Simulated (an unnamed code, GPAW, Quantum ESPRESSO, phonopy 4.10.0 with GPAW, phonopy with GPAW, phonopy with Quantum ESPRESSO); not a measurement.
# H4C (I-43m): converging finite-displacement phonons, part 3 of 3

Aim: how the phonons of H4C (I-43m) from displaced cells move with one setting.

Quantum ESPRESSO 7.5; DFT LDA, plane waves, GBRV ultrasoft pseudopotentials (first level; the others are named where they enter).

So far, highest optical zone-centre mode (no LO-TO term) (cm⁻¹): step 5 (force constants by phonopy, Quantum ESPRESSO LDA (own cell)) 3081; step 7 (from forces to phonons, grid spacing 0.13 Å, LDA, phonopy 4.10.0 with GPAW) 3567; step 10 (force constants by phonopy, grid spacing 0.28 Å, LDA, phonopy 4.10.0 with GPAW) 3234; step 13 (from forces to phonons, grid spacing 0.24 Å, LDA, phonopy 4.10.0 with GPAW) 3234; step 16 (force constants by phonopy, grid spacing 0.2 Å, LDA, phonopy 4.10.0 with GPAW) 3568.

### Step 17. The two compared: Quantum ESPRESSO LDA GBRV ultrasoft 45 (own cell) and GPAW LDA sz(dzp), h 0.2

Numbers from this step:

| Item | Value |
| --- | --- |
| root-mean-square difference | 658.0 cm⁻¹ |
| largest difference | 1114 cm⁻¹ |

Optical modes, paired by symmetry label. Frequencies side by side, by row:

```
q (reciprocal lattice)  mode  Quantum ESPRESSO LDA GBRV ultrasoft 45 (own cell) (cm⁻¹)  GPAW LDA sz(dzp), h 0.2 (cm⁻¹)
                 0 0 0     4                                                     210.5                            -904
                 0 0 0     5                                                     210.5                            -904
                 0 0 0     6                                                     210.5                            -904
                 0 0 0     7                                                      1227                           861.5
                 0 0 0     8                                                      1227                           861.5
                 0 0 0     9                                                      1227                           861.5
                 0 0 0    10                                                      1425                            1110
                 0 0 0    11                                                      1425                            1110
                 0 0 0    12                                                      2929                            3325
                 0 0 0    13                                                      3081                            3568
                 0 0 0    14                                                      3081                            3568
                 0 0 0    15                                                      3081                            3568
```

The largest difference on the solved modes is 1114.5 cm⁻¹, 36 % of the first level's highest frequency, on a mode that goes from 210 to 904i cm⁻¹.

### Step 18. Displaced cells, grid spacing 0.17 Å

File forces.py:

```python
import os
import numpy as np
from ase.io import read, write
from gpaw import GPAW, FermiDirac
from glob import glob
from ase.parallel import parprint, world

def calculator(label):
    return GPAW(mode='lcao', basis='sz(dzp)', h=0.17, xc='LDA', kpts={'size': (6, 6, 6), 'gamma': True},
                occupations=FermiDirac(0.01), convergence={'density': 1e-7}, maxiter=200, txt=label + '.txt')

forces = []
for name in sorted(glob('POSCAR-*')):
    atoms = read(name, format='vasp')
    atoms.calc = calculator(name.replace('POSCAR', 'disp'))
    forces.append(atoms.get_forces())
    parprint(name, 'energy', round(atoms.get_potential_energy(), 6), 'eV  largest force', round(float(abs(forces[-1]).max()), 5), 'eV/A', flush=True)
if world.rank == 0:
    np.save('forces.npy', np.array(forces))
```

File POSCAR:

```
H  C 
 1.0000000000000000
     2.1244438000000003    2.1244437999999990    2.1244438000000008
    -2.1244437999999999    2.1244437999999990    2.1244438000000003
    -2.1244438000000003   -2.1244437999999972    2.1244437999999990
 H   C  
   4   1
Direct
  0.0000000000000000 -0.0000000000000000  0.3001407000000000
  0.0000000000000000  0.6998593000000000 -0.0000000000000000
  0.6998592999999999  0.3001407000000001  0.6998592999999999
  0.3001407000000000  0.0000000000000000 -0.0000000000000000
  0.0000000000000000 -0.0000000000000000 -0.0000000000000000
```

File displace.py:

```python
import phonopy
from phonopy.interface.calculator import read_crystal_structure, write_supercells_with_displacements

cell, info = read_crystal_structure('POSCAR', interface_mode='vasp')
ph = phonopy.Phonopy(cell, supercell_matrix=[1, 1, 1], primitive_matrix='P')
ph.generate_displacements(distance=0.02)
write_supercells_with_displacements('vasp', ph.supercell, ph.supercells_with_displacements)
ph.save('phonopy_disp.yaml')
print(len(ph.supercells_with_displacements), 'displaced supercells of', len(ph.supercell), 'atoms')
```

Started as:

```console
python displace.py
mpirun -n 2 gpaw python forces.py
```

The log of the run:

```text
POSCAR-001 energy -21.518743 eV  largest force 1.77358 eV/A
POSCAR-002 energy -21.555882 eV  largest force 1.64125 eV/A
POSCAR-003 energy -21.527064 eV  largest force 2.10488 eV/A
POSCAR-004 energy -21.527463 eV  largest force 1.77674 eV/A
```

The largest force components lie between 1.6 and 2.1 eV/Å.

### Step 19. Force constants by phonopy, grid spacing 0.17 Å

File phonons.py:

```python
import numpy as np
import phonopy

ph = phonopy.load('phonopy_disp.yaml', produce_fc=False, is_nac=False)
f = np.load('forces.npy')
ph.forces = f - f.mean(axis=1, keepdims=True)
ph.produce_force_constants()
ph.symmetrize_force_constants()
ph.run_qpoints([[0, 0, 0]])
print('THz', np.round(ph.qpoints.frequencies[0], 3))
ph.set_irreps([0, 0, 0], degeneracy_tolerance=0.05)
ph.show_irreps()
```

Started as:

```console
python phonons.py
```

The log of the run:

```text
THz [-27.1   -27.1   -27.1    -0.     -0.      0.     25.828  25.828  25.828
  33.275  33.275  99.69  106.966 106.966 106.966]

-------------------------------
  Irreducible representations
-------------------------------
q-point: [0. 0. 0.]
Point group: -43m
Point group at q-point: -43m

Original rotation matrices:

     1         2         3         4         5         6
 --------  --------  --------  --------  --------  --------
  1  0  0  -1  0  1   0 -1 -1   0  1  0   0  1  1   0 -1  0
  0  1  0   1  0  0  -1  0  1   0 -1 -1   0 -1  0  -1  0  0
  0  0  1  -1 -1  0   0  0 -1   1  1  0   1  1  0   0  0  1

     7         8         9        10        11        12
 --------  --------  --------  --------  --------  --------
[...]
13        14        15        16        17        18
 --------  --------  --------  --------  --------  --------
[...]
19        20        21        22        23        24
[...]
Transformation matrix:

-0.500 -0.500 -0.500
 0.500  0.500 -0.500
 0.500 -0.500 -0.500

Rotation matrices after transformation matrix:

     E        S4        C2        S4        C2        sgd
[...]
C2        sgd       C3        sgd       C3        S4
[...]
C3        sgd       C3        S4        C3        S4
 --------  --------  --------  --------  --------  --------
[...]
C3        sgd       C3        sgd       C3        S4
 --------  --------  --------  --------  --------  --------
[...]
0  0  1   0  0 -1   0  0 -1   0  0  1   0  0 -1   0  0  1
 -1  0  0   0 -1  0   1  0  0   0  1  0  -1  0  0   0 -1  0

Character table:

  1 ( -27.100): T1
    ( 3,   0.0) ( 1,   0.0) ( 1, 180.0) ( 1,   0.0) ( 1, 180.0) ( 1, 180.0)
    ( 1, 180.0) ( 1, 180.0) ( 0,   0.0) ( 1, 180.0) ( 0,   0.0) ( 1,   0.0)
    ( 0,   0.0) ( 1, 180.0) ( 0,   0.0) ( 1,   0.0) ( 0,   0.0) ( 1,   0.0)
[...]
4 (  -0.000): T2
[...]
7 (  25.828): T2
[...]
10 (  33.275): E
[...]
12 (  99.690): A1
[...]
13 ( 106.966): T2
[...]
( 0,   0.0) ( 1,   0.0) ( 0,   0.0) ( 1, 180.0) ( 0,   0.0) ( 1, 180.0)
    ( 0,   0.0) ( 1,   0.0) ( 0,   0.0) ( 1,   0.0) ( 0,   0.0) ( 1, 180.0)
```

The highest optical mode goes from 3081 cm⁻¹ in the first run to 3568 cm⁻¹ in the same cell. An imaginary mode of 904i cm⁻¹ appears.

### Step 20. The two compared: Quantum ESPRESSO LDA GBRV ultrasoft 45 (own cell) and GPAW LDA sz(dzp), h 0.17

Optical modes, paired by symmetry label. Frequencies side by side, by row:

```
q (reciprocal lattice)  mode  Quantum ESPRESSO LDA GBRV ultrasoft 45 (own cell) (cm⁻¹)  GPAW LDA sz(dzp), h 0.17 (cm⁻¹)
                 0 0 0     4                                                     210.5                             -904
                 0 0 0     5                                                     210.5                             -904
                 0 0 0     6                                                     210.5                             -904
                 0 0 0     7                                                      1227                            861.5
                 0 0 0     8                                                      1227                            861.5
                 0 0 0     9                                                      1227                            861.5
                 0 0 0    10                                                      1425                             1110
                 0 0 0    11                                                      1425                             1110
                 0 0 0    12                                                      2929                             3325
                 0 0 0    13                                                      3081                             3568
                 0 0 0    14                                                      3081                             3568
                 0 0 0    15                                                      3081                             3568
```

The largest difference on the solved modes is 1114.5 cm⁻¹, 36 % of the first level's highest frequency, on a mode that goes from 210 to 904i cm⁻¹.

### Step 21. All levels side by side

Results are set side by side.

Optical modes at the zone centre, no LO-TO term. Levels:

```
                                            level  volume (Å³/atom)  highest (cm⁻¹)  median (cm⁻¹)  lowest optical (cm⁻¹)  imaginary modes
Quantum ESPRESSO LDA GBRV ultrasoft 45 (own cell)             7.671            3081           1326                  210.5                0
                         GPAW LDA sz(dzp), h 0.13             7.671            3567           1031                 -792.1                3
                         GPAW LDA sz(dzp), h 0.28             7.671            3234          -1497                  -2954                8
                         GPAW LDA sz(dzp), h 0.24             7.671            3234          -1497                  -2954                8
                          GPAW LDA sz(dzp), h 0.2             7.671            3568          985.7                   -904                3
                         GPAW LDA sz(dzp), h 0.17             7.671            3568          985.7                   -904                3
```

The highest mode spans 3080.9 to 3568.0 cm⁻¹ over the rows.

### Step 22. What came out

```yaml
space_group_after_relaxation: I-43m
highest_and_lowest_optical_mode_quantum_espresso_lda_gbrv_ultrasoft_45_own_cell: 3081 and 210 cm⁻¹
highest_and_lowest_optical_mode_gpaw_lda_sz_dzp_h_0p13: 3567 and -792 cm⁻¹
highest_and_lowest_optical_mode_gpaw_lda_sz_dzp_h_0p28: 3234 and -2954 cm⁻¹
highest_and_lowest_optical_mode_gpaw_lda_sz_dzp_h_0p24: 3234 and -2954 cm⁻¹
highest_and_lowest_optical_mode_gpaw_lda_sz_dzp_h_0p2: 3568 and -904 cm⁻¹
highest_and_lowest_optical_mode_gpaw_lda_sz_dzp_h_0p17: 3568 and -904 cm⁻¹
highest_optical_zone_centre_mode_no_lo_to_term_first_level: 3081 cm⁻¹
```

In words: No other member holds the modes within 31 cm⁻¹ of h 0.13; the nearest moves one by 111.8 cm⁻¹, so the series doesn't show convergence. Against the plane-wave reference h 0.13 misses by 20 % of its highest frequency (root mean square), an offset that the series doesn't resolve (program, basis, potentials). With Quantum ESPRESSO LDA the optical modes of H4C at the zone centre run from 210 to 3081 cm⁻¹, so it is stable at Γ. Without the LO-TO term the highest polar mode is the transverse one. Only GPAW LDA sz(dzp), h 0.13, GPAW LDA sz(dzp), h 0.28, GPAW LDA sz(dzp), h 0.24, GPAW LDA sz(dzp), h 0.2 and GPAW LDA sz(dzp), h 0.17 have imaginary modes at the zone centre. All members share one cell. These are harmonic frequencies at zero temperature: anharmonic shifts and linewidths and thermal expansion are left out. The unnamed code's run uses PAW files made for PBE under another functional. The structure comes from a database and need not be the phase that is stable at ambient conditions.

[Host names and launcher messages were left out of these logs when they were recorded.]

[Logs are printed without paths, hosts, clocks, repeated set-up lines and the standing remarks that a program may print on its own settings, such as how far it seeks lower states.]

[Hosts, paths, dates, database ids (printed as entryN), source tags and the programs' standing remarks are cut or masked in the printed files.]
